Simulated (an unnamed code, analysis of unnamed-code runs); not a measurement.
# Reproducing a measured hyperfine coupling: H centre (neutral interstitial F) in CaF2

Subject: H centre (neutral interstitial F) in CaF2. Wanted: its hyperfine coupling, in one set-up (HSE06 on PBE structures, 108-site cell, PBE lattice, 420 eV, k: the single point 1/4 1/4 1/4 then the zone centre alone). The model is a cell of 108 host atoms with 1 F put in. The isotropic coupling follows from the spin density at the nucleus, the nuclear g-factor and the total spin. Exact exchange opens the gap, stiffens bonds and lessens the self-interaction error, at many times the cost.

What was measured. 19F on the interstitial side, contact part, printed as 230 G: 644.6 MHz, by EPR (spin resonance) (quoted in “Geometry and charge distribution of H centres in the fluorite structure”, 1981, S Parker, K S Song, C R A Catlow and A M Stoneham, quoting earlier work (1974)). 19F on the lattice side, contact part, printed as 221 G: 619.4 MHz, by EPR (spin resonance) (quoted in “Geometry and charge distribution of H centres in the fluorite structure”, 1981, S Parker, K S Song, C R A Catlow and A M Stoneham, quoting earlier work (1974)). The runs below try to reproduce this.

Program: the unnamed code. Level of theory: plane-wave PAW DFT, PBE; relaxation of all atoms of a defect supercell. Results are calculated unless marked as measured.

## 1. Starting point

The cell holds 109 atoms: 36 Ca and 73 F. Cell: a = 11.689 Å, b = 11.689 Å, c = 15.586 Å, α = 60.0°, β = 60.0°, γ = 60.0°. It derives from CaF2 (space group Fm-3m). Nearest the centre at fractional (0.332, 0.445, 0.584): F109 at 0.81 Å, F56 at 1.16 Å, Ca58 at 2.25 Å, Ca67 at 2.25 Å, Ca55 at 2.25 Å, F21 at 2.38 Å, F9 at 2.38 Å, F18 at 2.38 Å.

The host's primitive cell comes from a first run (plane-wave PAW DFT, PBE; relaxation of the host's cell and atoms): vectors of 3.896, 3.896 and 3.896 Å. That is 13.94 Å³ an atom, 2.7 % over the diffraction cell's volume. The supercell is built on it.

## 2. Relaxation, charge 0

Every later number rests on the structure around the defect, so the atoms are relaxed at the host's lattice first.

File relax/input.yaml:

```yaml
relax:
  f_tol: 0.02
  max_steps: 80
  escape_saddle: false
crystal:
  lattice:
    - [0.0, 8.2656548, 8.2656548]
    - [8.2656548, 0.0, 8.2656548]
    - [11.02087307, 11.02087307, 0.0]
  atoms:
    - { symbol: Ca, position: [0.0, 0.0, 0.0] }
    - { symbol: F, position: [0.083333333, 0.083333333, 0.0625] }
[... 3 atom lines left out ...]
    - { symbol: F, position: [0.25, 0.25, 0.4375] }
[... 2 atom lines left out ...]
    - { symbol: F, position: [0.25, 0.25, 0.6875] }
[... 1 atom line left out ...]
    - { symbol: F, position: [0.083333333, 0.083333333, 0.8125] }
    - { symbol: F, position: [0.25, 0.25, 0.9375] }
[... 5 atom lines left out ...]
    - { symbol: F, position: [0.25, 0.583333333, 0.4375] }
[... 1 atom line left out ...]
    - { symbol: F, position: [0.083333333, 0.416666667, 0.5625] }
    - { symbol: F, position: [0.25, 0.583333333, 0.6875] }
    - { symbol: Ca, position: [0.0, 0.333333333, 0.75] }
    - { symbol: F, position: [0.083333333, 0.416666667, 0.8125] }
[... 5 atom lines left out ...]
    - { symbol: F, position: [0.083333333, 0.75, 0.3125] }
    - { symbol: F, position: [0.25, 0.916666667, 0.4375] }
    - { symbol: Ca, position: [0.0, 0.666666667, 0.5] }
    - { symbol: F, position: [0.083333333, 0.75, 0.5625] }
[... 1 atom line left out ...]
    - { symbol: Ca, position: [0.0, 0.666666667, 0.75] }
    - { symbol: F, position: [0.083333333, 0.75, 0.8125] }
[... 6 atom lines left out ...]
    - { symbol: F, position: [0.583333333, 0.25, 0.4375] }
[... 1 atom line left out ...]
    - { symbol: F, position: [0.416666667, 0.083333333, 0.5625] }
    - { symbol: F, position: [0.583333333, 0.25, 0.6875] }
    - { symbol: Ca, position: [0.333333333, 0.0, 0.75] }
    - { symbol: F, position: [0.416666667, 0.083333333, 0.8125] }
[... 5 atom lines left out ...]
    - { symbol: F, position: [0.416666667, 0.416666667, 0.3125] }
    - { symbol: F, position: [0.583333333, 0.583333333, 0.4375] }
    - { symbol: Ca, position: [0.333333333, 0.333333333, 0.5] }
    - { symbol: F, position: [0.453342527, 0.40444138, 0.553331035] }
    - { symbol: F, position: [0.583333333, 0.583333333, 0.6875] }
    - { symbol: Ca, position: [0.333333333, 0.333333333, 0.75] }
    - { symbol: F, position: [0.416666667, 0.416666667, 0.8125] }
[... 4 atom lines left out ...]
    - { symbol: Ca, position: [0.333333333, 0.666666667, 0.25] }
    - { symbol: F, position: [0.416666667, 0.75, 0.3125] }
[... 1 atom line left out ...]
    - { symbol: Ca, position: [0.333333333, 0.666666667, 0.5] }
    - { symbol: F, position: [0.416666667, 0.75, 0.5625] }
    - { symbol: F, position: [0.583333333, 0.916666667, 0.6875] }
    - { symbol: Ca, position: [0.333333333, 0.666666667, 0.75] }
[... 8 atom lines left out ...]
    - { symbol: Ca, position: [0.666666667, 0.0, 0.5] }
    - { symbol: F, position: [0.75, 0.083333333, 0.5625] }
[... 1 atom line left out ...]
    - { symbol: Ca, position: [0.666666667, 0.0, 0.75] }
[... 5 atom lines left out ...]
    - { symbol: Ca, position: [0.666666667, 0.333333333, 0.25] }
    - { symbol: F, position: [0.75, 0.416666667, 0.3125] }
[... 1 atom line left out ...]
    - { symbol: Ca, position: [0.666666667, 0.333333333, 0.5] }
    - { symbol: F, position: [0.75, 0.416666667, 0.5625] }
    - { symbol: F, position: [0.916666667, 0.583333333, 0.6875] }
    - { symbol: Ca, position: [0.666666667, 0.333333333, 0.75] }
[... 5 atom lines left out ...]
    - { symbol: Ca, position: [0.666666667, 0.666666667, 0.25] }
[... 2 atom lines left out ...]
    - { symbol: Ca, position: [0.666666667, 0.666666667, 0.5] }
[... 5 atom lines left out ...]
    - { symbol: F, position: [0.247542, 0.473041, 0.604781] }
basis:
  ecutwfc: 420
  xc_grid: 2
hamiltonian:
  xc: pbe
kpoints:
  mp_grid: { grid: [1, 1, 1], shift: [0.25, 0.25, 0.25] }
magnetization:
  spin_polarized: true
  initial_magnetization: 1
  spin_locking: { lock_magnetization: hard }
scf:
  occupations: { method: fermi_dirac, width: 0.01 }
  max_iter: 120
output:
  forces: true
checkpoint:
  write: "../relax.run"
  compress: false
  write_wavefunctions: true
  write_every: 100000
```

On the command line:

```console
$ dft run input.yaml --threads 32 --pin off --max-ram 131891MiB --backend cuda --events-out ev --progress --plain --runs-dir out
```

Numbers of over 12 decimals in the logs are rounded to 6 here.

Output:

```text
Engine: dft, aarch64-unknown-linux-gnu
[...]
Pseudopotential: Ca, paw, valence charge 10, recommended cutoff 420 eV (normal), Ca.paw
Pseudopotential: F, paw, valence charge 7, recommended cutoff 420 eV (normal), F.paw
Functional definition: PBE
[...]
Crystal: 109 atoms, lattice volume = 1505.915 Å³
Basis set: ecut = 420 eV, 29551 PW (Γ), exchange–correlation on 160×160×216 points (8 copies of the dense FFT grid, shifted against one another)
Bands: 545, of which v1, the nominal top of the filled ones, is band 436 counted from 1 (435 counted from 0)
[...]
Space group: P1 (ITA 1), of the structure as read, at distance tolerance 1.1e-4 Å
[...]
k-points: 1
[...]
Functional: x = pbe(κ = 0.804, μ = 0.219515), c = pbe(β = 0.066725)
SCF iter   1: F=—  HF=-124748.887918 eV  |Δ(HF+E_count)|=         —  Δρ=8.20e-2 (↑7.93e-2 ↓8.20e-2)  dr2=3.96e2  dr2_m=8.74e-1  M=1.000 μB ∫|m|=1.087 μB  Hψ=6466
[...]
SCF 8 converged in 12 iterations: F = -124637.722679 eV  dr2 = 8.33e-9
relax step   8: F+E_penalty+E_count = -124637.72267931 eV  Δ(F+E_penalty+E_count) = -4.288e-3 eV  max|allowed force component| = 1.703e-2 eV/Å  Δτ_max = 0.0810 Å  (12 SCF iters, accepted)
[...]
SCF converged after 12 iterations
[...]
Magnetization: 1.0000 μB (436.0000 up, 435.0000 down)
Absolute magnetization: 1.0952 μB (∫|ρ↑−ρ↓|, with the PAW one-centre terms)
[...]
Free energy (F): -124637.722679 eV
[...]
Fermi energy:    3.320678 (↑ 6.771827, ↓ 3.320293) eV
--- Per-component energies (eV) ---
[...]
--- Forces (eV/Å), atoms counted from 1 ---
[...]
--- Band table (eV) ---
[...]
--- Relaxed structure (8 steps of the walk, 7 accepted, 0 SCFs on fresh bases) ---
[...]
```

Wall time 13 s (1 × NVIDIA GB200 with 32 threads of Arm Neoverse V2, shared host); peak memory 2.9 GiB; 40 s of CPU time.

Relaxation path:

```
step  energy less that of the first step (eV)  largest force component (eV/Å)
   1                                   0.0000                          1.3172
   2                                  -0.5155                          0.6682
   3                                  -0.7219                          0.2489
   4                                  -0.7975                          0.1760
   5                                  -0.8185                          0.0384
   6                                  -0.8245                          0.0258
   7                                  -0.7621                          0.1902
   8                                  -0.8288                          0.0170
```

Relaxation step 7 was tried and not accepted.

The atoms that moved most (Å):

```csv
atom,dx,dy,dz,length
F109,0.343,-0.341,-0.342,0.592
F56,0.242,-0.241,-0.244,0.420
F21,0.093,0.089,0.089,0.156
F9,-0.087,0.088,-0.095,0.156
F18,-0.087,-0.095,0.087,0.156
F23,0.062,0.071,-0.060,0.112
F20,-0.067,-0.060,-0.059,0.108
F32,0.059,-0.060,0.067,0.107
```

Neighbours of F109 at the end:

| atom | distance (Å) |
| --- | --- |
| F56 | 2.137 |
| F21 | 2.488 |
| F9 | 2.488 |
| F18 | 2.489 |
| F93 | 2.496 |
| F32 | 2.559 |
| F20 | 2.559 |
| F23 | 2.561 |

Read from the output:

```
free energy                           : -124637.7227 eV
total moment                          : 1 μB
integral of the absolute spin density : 1.095 μB
spin contamination                    : 0.001974
```

The relaxation ends 7.6 meV an atom lower, with a largest force component of 0.017 eV/Å.

## 3. Contact spin densities

The relaxed structure is kept, and the final numbers are taken at the final level and k-points.

This step: plane-wave PAW DFT, HSE06; single point of a defect supercell on the structure relaxed with PBE.

File point/input.yaml:

```yaml
crystal:
  lattice:
    - [0.0, 8.2656548, 8.2656548]
    - [8.2656548, 0.0, 8.2656548]
    - [11.02087307, 11.02087307, 0.0]
  atoms:
    - { symbol: Ca, position: [5.4333e-05, -0.000463439, 9.9788e-05] }
    - { symbol: F, position: [0.083495928, 0.082041993, 0.0630086] }
[... 6 atom lines left out ...]
    - { symbol: F, position: [0.254842113, 0.233638699, 0.691868182] }
[... 8 atom lines left out ...]
    - { symbol: F, position: [0.254787291, 0.589068296, 0.42528252] }
[... 2 atom lines left out ...]
    - { symbol: F, position: [0.25508838, 0.588983326, 0.691727608] }
[... 20 atom lines left out ...]
    - { symbol: F, position: [0.579869644, 0.254332227, 0.440818345] }
[... 2 atom lines left out ...]
    - { symbol: F, position: [0.580210714, 0.254348543, 0.68336563] }
[... 8 atom lines left out ...]
    - { symbol: F, position: [0.57977522, 0.578048378, 0.440918679] }
    - { symbol: Ca, position: [0.327675824, 0.333642178, 0.500307734] }
    - { symbol: F, position: [0.409357404, 0.418938718, 0.564422964] }
[... 1 atom line left out ...]
    - { symbol: Ca, position: [0.327685519, 0.333616079, 0.753853105] }
[... 8 atom lines left out ...]
    - { symbol: Ca, position: [0.327841381, 0.671533286, 0.500204915] }
[... 23 atom lines left out ...]
    - { symbol: Ca, position: [0.67340603, 0.33135997, 0.497995812] }
[... 17 atom lines left out ...]
    - { symbol: F, position: [0.185465568, 0.493680155, 0.620388273] }
basis:
  ecutwfc: 420
  xc_grid: 2
hamiltonian:
  xc: hse06
kpoints:
  mp_grid: { grid: [1, 1, 1] }
magnetization:
  spin_polarized: true
  initial_magnetization: 1
  spin_locking: { lock_magnetization: hard }
scf:
  occupations: { method: fermi_dirac, width: 0.01 }
  max_iter: 120
output:
  forces: true
  efg: {}
  eigenvalues: true
checkpoint:
  read: "../relax.run"
```

Output:

```text
Warning: checkpoint.read: hamiltonian.xc differs: saved pbe, current hse06; the SCF iterates under this deck's functional from the saved state
[...]
Crystal: 109 atoms, lattice volume = 1505.915 Å³
Basis set: ecut = 420 eV, 29551 PW (Γ), exchange–correlation on 160×160×216 points (8 copies of the dense FFT grid, shifted against one another)
Bands: 545, of which v1, the nominal top of the filled ones, is band 436 counted from 1 (435 counted from 0)
[...]
k-points: 1
[...]
hybrid outer 2: dexx = +8.653e-6 eV, tail = 1.09e-7 eV, Δε = 3.27e-3 eV (about 7.87e-5 eV left of the loop's levels), ΔF = 1.08e-2 eV/Å (tail 8.15e-4)
[...]
hybrid SCF converged: 2 outer / 20 inner (+4 warm-up), last move |dexx| = 8.65e-6 eV, tail = 1.09e-7 eV
Magnetization: 1.0000 μB (436.0000 up, 435.0000 down)
Absolute magnetization: 1.1406 μB (∫|ρ↑−ρ↓|, with the PAW one-centre terms)
[...]
Free energy (F): -124657.103744 eV
[...]
Fermi energy:    2.642972 (↑ 6.092817, ↓ 2.639882) eV
[...]
--- Forces (eV/Å), atoms counted from 1 ---
[...]
--- PAW observables at the nuclei: V_zz in 10²¹ V/m², potentials from the cell's mean, atoms counted from 1 ---
[...]
--- Band table (eV) ---
[...]
```

Elapsed: 22 s, on 1 × NVIDIA GB200 with 32 threads; peak memory 3 GiB; 2.6 min of CPU time.

Read from the output:

```yaml
free_energy: -124657.1037 eV
total_moment: 1 μB
integral_of_the_absolute_spin_density: 1.141 μB
spin_contamination: 0.005549
```

The largest moments in the atoms' spheres: F109 0.67, F56 0.26, F93 0.06, F23 0.01, F20 0.01, F32 0.01 μB.

Isotropic hyperfine couplings from the contact spin densities (Fermi contact term with core polarisation, no dipolar part), the largest:

| atom | isotope | distance from the centre (Å) | contact spin density (e/Å³) | A (MHz) |
| --- | --- | --- | --- | --- |
| F56 | 19F | 0.74 | 0.453 | 282.7 |
| F109 | 19F | 1.40 | 0.412 | 257.1 |
| F93 | 19F | 3.90 | 0.105 | 65.6 |
| F21 | 19F | 2.51 | -0.0132 | -8.2 |
| F9 | 19F | 2.51 | -0.0132 | -8.2 |
| F18 | 19F | 2.51 | -0.0132 | -8.2 |
| F42 | 19F | 3.22 | 0.00478 | 3.0 |
| F45 | 19F | 3.22 | 0.00471 | 2.9 |
| F54 | 19F | 3.22 | 0.00468 | 2.9 |
| Ca55 | 43Ca | 2.28 | -0.0339 | 1.5 |

## 4. What came out

| Quantity | Value |
| --- | --- |
| 19F on the interstitial side, contact part | 257.1 MHz |
| 19F on the lattice side, contact part | 282.7 MHz |
| integral of the absolute spin density | 1.14 μB |
| time of the whole chain | 38 s on 32 threads and a graphics card |

19F on the interstitial side, contact part: computed 257.1 MHz, measured 644.6 MHz; 387.5 MHz (60 %) below the measurement. 19F on the lattice side, contact part: computed 282.7 MHz, measured 619.4 MHz; 336.7 MHz (54 %) below the measurement. Only the isotropic (Fermi contact) part is computed, with core polarisation; no vibrational averaging. Limits: the zone centre alone is a coarse sampling for this cell; the structure comes from another functional than the final numbers.

[Logs are printed without paths, hosts, clocks, repeated set-up lines and the standing remarks that a program may print on its own settings, such as how far it seeks lower states.]

[Hosts, paths, dates, database ids (printed as entryN), source tags and the programs' standing remarks are cut or masked in the printed files.]

[For some hosts the program warned that the k-mesh of the response run may be too coarse for force constants and the static dielectric constant; such warnings are not shown here.]
